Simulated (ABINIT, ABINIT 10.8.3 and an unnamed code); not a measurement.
# Do two plane-wave codes agree on K2LiAlF6 (Fm-3m)?

At matched settings, how closely do two programs agree for K2LiAlF6 (Fm-3m)?

Method: LDA and many-body steps on it, plane waves, in ABINIT 10.8.3 and the unnamed code.

## Step 1: Set-up

The structure is cubic, space group Fm-3m (No. 225). Conventional cell: a = 7.842 Å, b = 7.842 Å, c = 7.842 Å, α = 90.00°, β = 90.00°, γ = 90.00°. K has 12 F at 2.78 Å nearest. Nearest to Li lie 6 F at 2.11 Å. Nearest to Al lie 6 F at 1.81 Å. F has 1 Al at 1.81 Å and 1 Li at 2.11 Å and 4 K at 2.78 Å nearest. Farther neighbours and most contacts between anions are not listed.

Structure file:

```cif
data_structure
_symmetry_space_group_name_H-M 'P 1'
_symmetry_Int_Tables_number 1
_cell_length_a 5.5451
_cell_length_b 5.5451
_cell_length_c 5.5451
_cell_angle_alpha 60.000
_cell_angle_beta 60.000
_cell_angle_gamma 60.000
_cell_volume 120.56
loop_
_atom_site_label
_atom_site_type_symbol
_atom_site_fract_x
_atom_site_fract_y
_atom_site_fract_z
_atom_site_occupancy
K1 K 0.25000 0.25000 0.25000 1
K2 K 0.75000 0.75000 0.75000 1
Li3 Li 0.50000 0.50000 0.50000 1
Al4 Al 0.00000 0.00000 0.00000 1
F5 F 0.76890 0.23110 0.23110 1
F6 F 0.23110 0.76890 0.23110 1
F7 F 0.23110 0.76890 0.76890 1
F8 F 0.76890 0.23110 0.76890 1
F9 F 0.23110 0.23110 0.76890 1
F10 F 0.76890 0.76890 0.23110 1
```

The cell and positions come from the Crystallography Open Database and are kept as given unless a step says otherwise.

## Step 2: Empty states on the mesh, 2×2×2 mesh, 250 bands

This step: ABINIT 10.8.3; DFT, LDA, plane waves, norm-conserving pseudopotentials.

The sums over transitions need many empty states on a uniform mesh; this step solves for them.

File run.abi:

```
acell 3*1.0 Angstrom
rprim 
  0.000000000000 3.921000000000 3.921000000000
  3.921000000000 0.000000000000 3.921000000000
  3.921000000000 3.921000000000 -0.000000000000
ntypat 4
znucl 19 3 13 9
natom 10
typat 1 1 2 3 4 4 4 4 4 4
xred 
  0.250000000000 0.250000000000 0.250000000000
  0.750000000000 0.750000000000 0.750000000000
  0.500000000000 0.500000000000 0.500000000000
  0.000000000000 -0.000000000000 0.000000000000
  0.768900000000 0.231100000000 0.231100000000
  0.231100000000 0.768900000000 0.231100000000
  0.231100000000 0.768900000000 0.768900000000
  0.768900000000 0.231100000000 0.768900000000
  0.231100000000 0.231100000000 0.768900000000
  0.768900000000 0.768900000000 0.231100000000
pp_dirpath "pseudos"
pseudos "K.upf, Li.upf, Al.upf, F.upf"
ecut 36
ngkpt 2 2 2
nshiftk 1
shiftk 0 0 0
kptopt 1
chksymbreak 0
iscf -2
irdden 1
istwfk *1
nband 250
nbdbuf 22
tolwfr 1e-09
nstep 60
prtvol 0
indata_prefix "in"
outdata_prefix "out"
tmpdata_prefix "tmp"
```

The run is started by

```sh
OMP_NUM_THREADS=1 mpirun -n 4 abinit run.abi > log
```

Numbers of over 12 decimals in the logs are rounded to 6 here.

The program printed:

```text
.Version 10.8.3 of ABINIT. v10.8.2 released Aug 2026.

 Symmetries : space group Fm -3 m (#225); Bravais cF (face-center cubic)
[... echo of the input left out ...]
== DATASET  1 ==================================================================
-   mpi_nproc: 4, omp_nthreads: 1 (-1 if OMP is not activated)
-    --> not optimal distribution: autoparal keyword recommended in input file <--

--- !DatasetInfo
iteration_state: {dtset: 1, }
dimensions: {natom: 10, nkpt: 3, mband: 250, nsppol: 1, nspinor: 1, nspden: 1, mpw: 8393, }
cutoff_energies: {ecut:  36.0, pawecutdg:  -1.0, }
[...]
2.89383    2.89383    2.89520    2.89520    2.91995    2.92588    2.92588    2.92588
   2.93208    2.93208    2.93208    2.95540    2.95547    2.95666    2.95675    2.95685
   2.97154    2.98092
 prteigrs : prtvol=0 or 1, do not print more k-points.

== END DATASET(S) ==============================================================
================================================================================

 -outvars: echo values of variables after computation  --------
            nband         250
             nkpt           3
          spgroup         225
 [... the other variables as echoed above ...]

 Calculation completed.
```

Run time: 3.6 min. Hardware: 4 MPI ranks of Arm Neoverse N1, shared host; peak memory 0.48 GiB; 14 min of CPU time.

This step gave:

```
gap                                                           : 7.553 eV
k of the valence top                                          : 0, 0, 0
k of the conduction bottom                                    : 0, 0, 0
least direct gap                                              : 7.553 eV
k points computed                                             : 3
lowest point of the top converged band, above the valence top : 75.7097 eV
```

On this mesh the gap is 7.553 eV.

The density comes from a self-consistent run that is not shown.

## Step 3: Screening, 2×2×2 mesh, 112 bands, screening to 114.3 eV

The RPA dielectric matrix is built and inverted for each q.

This step: RPA screening on LDA, plane waves, norm-conserving pseudopotentials.

Changes to run.abi since step 2:

```diff
@@ -28,10 +28,11 @@
 chksymbreak 0
-iscf -2
-irdden 1
 istwfk *1
-nband 250
-nbdbuf 22
-tolwfr 1e-09
-nstep 60
-prtvol 0
+occopt 1
+irdwfk 1
+optdriver 3
+nband 112
+ecuteps 4.2
+inclvkb 2
+awtr 1
+symchi 1
 indata_prefix "in"
```

The program printed:

```text
.Version 10.8.3 of ABINIT. v10.8.2 released Aug 2026.

 Symmetries : space group Fm -3 m (#225); Bravais cF (face-center cubic)
[... echo of the input left out ...]
== DATASET  1 ==================================================================
-   mpi_nproc: 4, omp_nthreads: 1 (-1 if OMP is not activated)

--- !DatasetInfo
iteration_state: {dtset: 1, }
dimensions: {natom: 10, nkpt: 3, mband: 112, nsppol: 1, nspinor: 1, nspden: 1, mpw: 8393, }
cutoff_energies: {ecut:  36.0, pawecutdg:  -1.0, }
electrons: {nelect:   6.60000000E+01, charge:   0.00000000E+00, occopt:   1.00000000E+00, tsmear:   1.00000000E-02, }

 SCREENING: Calculation of the susceptibility and dielectric matrices

 Based on a program developped by R.W. Godby, V. Olevano, G. Onida, and L. Reining.
 Incorporated in ABINIT by V. Olevano, G.-M. Rignanese, and M. Torrent.
.Using double precision arithmetic ; gwpc =  8

[... cell and pseudopotentials left out ...]
--------------------------------------------------------------------------------

 ==== K-mesh for the wavefunctions ====
 Number of points in the irreducible wedge :     3
[... list of points left out ...]
 Together with 48 symmetry operations and time-reversal symmetry
 yields     8 points in the full Brillouin Zone.

 ==== Q-mesh for the screening function ====
 Number of points in the irreducible wedge :     3
[... list of points left out ...]
 Together with 48 symmetry operations and time-reversal symmetry
 yields     8 points in the full Brillouin Zone.

 setmesh: FFT mesh size selected  =    40x   40x   40
          total number of points  =        64000

 vcoul_init : cutoff-mode = AUXILIARY_FUNCTION
 q-points for optical limit:   1
     1)      0.000010    0.000020    0.000030

- screening: taking advantage of time-reversal symmetry
- Maximum band index for partially occupied states nbvw = 33
- Remaining bands to be divided among processors   nbcw = 79
- Number of bands treated by each node ~19

 Number of electrons calculated from density =   66.0000; Expected =   66.0000
 average of density, n =  0.081120
 r_s =    1.4331
 omega_plasma =   27.4738 [eV]

 calculating chi0 at frequencies [eV] :
  1    0.000000E+00    0.000000E+00
  2    0.000000E+00    2.747382E+01

--------------------------------------------------------------------------------
  q-point number  1        q = ( 0.000000, 0.000000, 0.000000) [r.l.u.]
--------------------------------------------------------------------------------
[... chi0 elements left out ...]
 For q-point:  0.000010 0.000020 0.000030
  dielectric constant =   2.0524
  dielectric constant without local fields =   2.2002

  Average fulfillment of the sum rule on Im[epsilon] for q-point    1 :     36.56  [%]
[... wings left out ...]
  q-point number  2        q = ( 0.500000, 0.000000, 0.000000) [r.l.u.]
--------------------------------------------------------------------------------
[... chi0 elements left out ...]
  Average fulfillment of the sum rule on Im[epsilon] for q-point    2 :     42.47  [%]

 [... 1 further q-points ...]
```

Elapsed: 54 s, on 4 MPI ranks; peak memory 1.5 GiB.

Numbers from this step:

- ε∞ with local fields, on this mesh, along the program's q direction: 2.052
- the same without local fields: 2.200
- plasma frequency: 27.47 eV
- plane waves in the screening matrix: 331

Local fields lower ε∞ by 7 %. On a Γ-centred mesh this coarse the value itself is usually too large, while a short band sum pulls it down.

## Step 4: ABINIT, norm-conserving, Godby-Needs plasmon pole

The self-energy is evaluated for the states that the input lists, and the levels follow from it, in one-shot runs by the linearised quasiparticle equation.

This step: G0W0 on LDA, plane waves, norm-conserving pseudopotentials.

Changes to run.abi since step 3:

```diff
@@ -31,8 +31,15 @@
 irdwfk 1
-optdriver 3
+optdriver 4
 nband 112
+gwcalctyp 0
+ecutsigx 36
+symsigma 1
+nkptgw 1
+kptgw 
+  0.0000000000 0.0000000000 0.0000000000
+bdgw 
+  31 36
 ecuteps 4.2
-inclvkb 2
-awtr 1
-symchi 1
+irdscr 1
+ppmodel 1
 indata_prefix "in"
```

The program printed:

```text
.Version 10.8.3 of ABINIT. v10.8.2 released Aug 2026.

 Symmetries : space group Fm -3 m (#225); Bravais cF (face-center cubic)
[... echo of the input left out ...]
== DATASET  1 ==================================================================
-   mpi_nproc: 4, omp_nthreads: 1 (-1 if OMP is not activated)

--- !DatasetInfo
iteration_state: {dtset: 1, }
dimensions: {natom: 10, nkpt: 3, mband: 112, nsppol: 1, nspinor: 1, nspden: 1, mpw: 8393, }
cutoff_energies: {ecut:  36.0, pawecutdg:  -1.0, }
electrons: {nelect:   6.60000000E+01, charge:   0.00000000E+00, occopt:   1.00000000E+00, tsmear:   1.00000000E-02, }

 SIGMA: Calculation of the GW corrections

 Based on a program developped by R.W. Godby, V. Olevano, G. Onida, and L. Reining.
 Incorporated in ABINIT by V. Olevano, G.-M. Rignanese, and M. Torrent.
.Using double precision arithmetic ; gwpc =  8

[... cell and pseudopotentials left out ...]
--------------------------------------------------------------------------------

 ==== K-mesh for the wavefunctions ====
 Number of points in the irreducible wedge :     3
[... list of points left out ...]
 Together with 48 symmetry operations and time-reversal symmetry
 yields     8 points in the full Brillouin Zone.

 ==== Q-mesh for screening function ====
 Number of points in the irreducible wedge :     3
[... list of points left out ...]
 Together with 48 symmetry operations and time-reversal symmetry
 yields     8 points in the full Brillouin Zone.

 vcoul_init : cutoff-mode = AUXILIARY_FUNCTION
 q-points for optical limit:   1
     1)      0.000010    0.000020    0.000030
 setmesh: FFT mesh size selected  =    60x   60x   60
          total number of points  =       216000

 Number of electrons calculated from density =   66.0000; Expected =   66.0000
 average of density, n =  0.081120
 r_s =    1.4331
 omega_plasma =   27.4738 [eV]

 === KS Band Gaps ===
  >>>> For spin  1
   Minimum direct gap =   7.5533 [eV], located at k-point      :   0.0000  0.0000  0.0000
   Fundamental gap    =   7.5533 [eV], Top of valence bands at :   0.0000  0.0000  0.0000
                                       Bottom of conduction at :   0.0000  0.0000  0.0000
 SIGMA fundamental parameters:
 PLASMON POLE MODEL  1
 number of plane-waves for SigmaX                 8393
 number of plane-waves for SigmaC and W            331
 number of plane-waves for wavefunctions          8393
 number of bands                                   112
 number of independent spin polarizations            1
 number of spinorial components                      1
 number of k-points in IBZ                           3
 number of q-points in IBZ                           3
 number of symmetry operations                      48
 number of k-points in BZ                            8
 number of q-points in BZ                            8
 number of frequencies for dSigma/dE                 9
 frequency step for dSigma/dE [eV]                0.25
 number of omega for Sigma on real axis              0
 max omega for Sigma on real axis  [eV]           0.00
 zcut for avoiding poles [eV]                     0.10

 EPSILON^-1 parameters (SCR file):
 dimension of the eps^-1 matrix on file            331
 dimension of the eps^-1 matrix used               331
 number of plane-waves for wavefunctions          8393
 number of bands                                   112
 number of q-points in IBZ                           3
 number of frequencies                               2
 number of real frequencies                          1
 number of imag frequencies                          1

 matrix elements of self-energy operator (all in [eV])

 Perturbative Calculation

--- !SelfEnergy_ee
iteration_state: {dtset: 1, }
kpoint     : [   0.000,    0.000,    0.000, ]
spin       : 1
KS_gap     :    7.553
QP_gap     :   11.930
Delta_QP_KS:    4.376
data: !SigmaeeData |
     Band     E0 <VxcDFT>   SigX SigC(E0)      Z dSigC/dE  Sig(E)    E-E0       E
       31   0.311 -22.825 -30.265   5.070   0.828  -0.208 -24.786  -1.961  -1.650
       32   0.311 -22.825 -30.265   5.070   0.828  -0.208 -24.786  -1.961  -1.650
       33   0.311 -22.825 -30.265   5.070   0.828  -0.208 -24.786  -1.961  -1.650
       34   7.864 -11.404  -6.118  -2.596   0.898  -0.114  -8.989   2.415  10.279
       35  10.340 -10.711  -4.753  -2.508   0.902  -0.109  -7.599   3.112  13.452
       36  10.340 -10.711  -4.753  -2.508   0.902  -0.109  -7.599   3.112  13.452

== END DATASET(S) ==============================================================
================================================================================

 -outvars: echo values of variables after computation  --------
           etotal      0.0000000000E+00
            nband         112
             nkpt           3
          spgroup         225
 [... the other variables as echoed above ...]

 Calculation completed.
```

The job ended after 12 s (4 MPI ranks; peak memory 1.3 GiB; 49 s of CPU time).

Numbers from this step:

| Property | Result |
| --- | --- |
| G0W0 gap on the points computed | 11.93 eV |
| starting gap on the mesh | 7.553 eV |
| k of the valence top | 0, 0, 0 |
| k of the conduction bottom | 0, 0, 0 |
| Z at the valence top | 0.828 |
| Z at the conduction bottom | 0.898 |
| least direct G0W0 gap on the computed points | 11.93 eV |

The gap on the mesh goes from 7.55 eV to 11.93 eV, a correction of +4.38 eV.

## Step 5: Screening, 2×2×2 mesh, 112 bands, screening to 114.3 eV

This step: RPA screening on LDA, plane waves, norm-conserving pseudopotentials.

Changes to run.abi since step 4:

```diff
@@ -31,15 +31,14 @@
 irdwfk 1
-optdriver 4
+optdriver 3
 nband 112
-gwcalctyp 0
-ecutsigx 36
-symsigma 1
-nkptgw 1
-kptgw 
-  0.0000000000 0.0000000000 0.0000000000
-bdgw 
-  31 36
 ecuteps 4.2
-irdscr 1
-ppmodel 1
+inclvkb 2
+awtr 1
+symchi 1
+gwcalctyp 2
+nfreqre 16
+freqremax 40 eV
+nfreqim 8
+spmeth 1
+nomegasf 120
 indata_prefix "in"
```

The program printed:

```text
.Version 10.8.3 of ABINIT. v10.8.2 released Aug 2026.

 Symmetries : space group Fm -3 m (#225); Bravais cF (face-center cubic)
[... echo of the input left out ...]
== DATASET  1 ==================================================================
-   mpi_nproc: 4, omp_nthreads: 1 (-1 if OMP is not activated)

--- !DatasetInfo
iteration_state: {dtset: 1, }
dimensions: {natom: 10, nkpt: 3, mband: 112, nsppol: 1, nspinor: 1, nspden: 1, mpw: 8393, }
cutoff_energies: {ecut:  36.0, pawecutdg:  -1.0, }
electrons: {nelect:   6.60000000E+01, charge:   0.00000000E+00, occopt:   1.00000000E+00, tsmear:   1.00000000E-02, }

 SCREENING: Calculation of the susceptibility and dielectric matrices

 Based on a program developped by R.W. Godby, V. Olevano, G. Onida, and L. Reining.
 Incorporated in ABINIT by V. Olevano, G.-M. Rignanese, and M. Torrent.
.Using double precision arithmetic ; gwpc =  8

[... cell and pseudopotentials left out ...]
--------------------------------------------------------------------------------

 ==== K-mesh for the wavefunctions ====
 Number of points in the irreducible wedge :     3
[... list of points left out ...]
 Together with 48 symmetry operations and time-reversal symmetry
 yields     8 points in the full Brillouin Zone.

 ==== Q-mesh for the screening function ====
 Number of points in the irreducible wedge :     3
[... list of points left out ...]
 Together with 48 symmetry operations and time-reversal symmetry
 yields     8 points in the full Brillouin Zone.

 setmesh: FFT mesh size selected  =    40x   40x   40
          total number of points  =        64000

 vcoul_init : cutoff-mode = AUXILIARY_FUNCTION
 q-points for optical limit:   1
     1)      0.000010    0.000020    0.000030

- screening: taking advantage of time-reversal symmetry
- Maximum band index for partially occupied states nbvw = 33
- Remaining bands to be divided among processors   nbcw = 79
- Number of bands treated by each node ~19

 Number of electrons calculated from density =   66.0000; Expected =   66.0000
 average of density, n =  0.081120
 r_s =    1.4331
 omega_plasma =   27.4738 [eV]

 calculating chi0 at frequencies [eV] :
  1    0.000000E+00    0.000000E+00
  2    2.666667E+00    0.000000E+00
  3    5.333333E+00    0.000000E+00
[...]
23    0.000000E+00    6.997103E+01
 24    0.000000E+00    9.851997E+01

--------------------------------------------------------------------------------
  q-point number  1        q = ( 0.000000, 0.000000, 0.000000) [r.l.u.]
--------------------------------------------------------------------------------
[... chi0 elements left out ...]
  [... further frequencies ...]

 No. of calculated frequencies >  15, stop printing
 For q-point:  0.000010 0.000020 0.000030
  dielectric constant =   2.0531
  dielectric constant without local fields =   2.2010

  Average fulfillment of the sum rule on Im[epsilon] for q-point    1 :     36.56  [%]
[... wings left out ...]
  q-point number  2        q = ( 0.500000, 0.000000, 0.000000) [r.l.u.]
--------------------------------------------------------------------------------
[... chi0 elements left out ...]
  [... further frequencies ...]

 No. of calculated frequencies >  15, stop printing
  Average fulfillment of the sum rule on Im[epsilon] for q-point    2 :     42.47  [%]

 [... 1 further q-points ...]
```

The job ended after 64 s (4 MPI ranks; peak memory 2.1 GiB).

Numbers from this step:

```yaml
eps_infinity_with_local_fields_on_this_mesh_along_the_program_s_q_direction: 2.053
the_same_without_local_fields: 2.201
plasma_frequency: 27.47 eV
plane_waves_in_the_screening_matrix: 331
```

(Part 1 of 2 ends here.)

[Paths, hosts, dates, memory and timing lines, banners, echoed tables and standing remarks are left out of the program output.]

[Logs are printed without paths, hosts, clocks, repeated set-up lines and the standing remarks that a program may print on its own settings, such as how far it seeks lower states.]

[Runs of the session that timed out or met a known fault of the program may be left out.]

[Hosts, paths, dates, database ids (printed as entryN), source tags and the programs' standing remarks are cut or masked in the printed files.]

[G0W0 gaps are taken among the corrected bands and points alone; a level outside them can change the order at an edge.]

[Where the unnamed code stands beside ABINIT at settings called matched, ABINIT's density can come from a denser mesh and the files from another edition; pairs whose starting gaps differed by over 0.03 eV were left out, so agreement reads better than it is.]
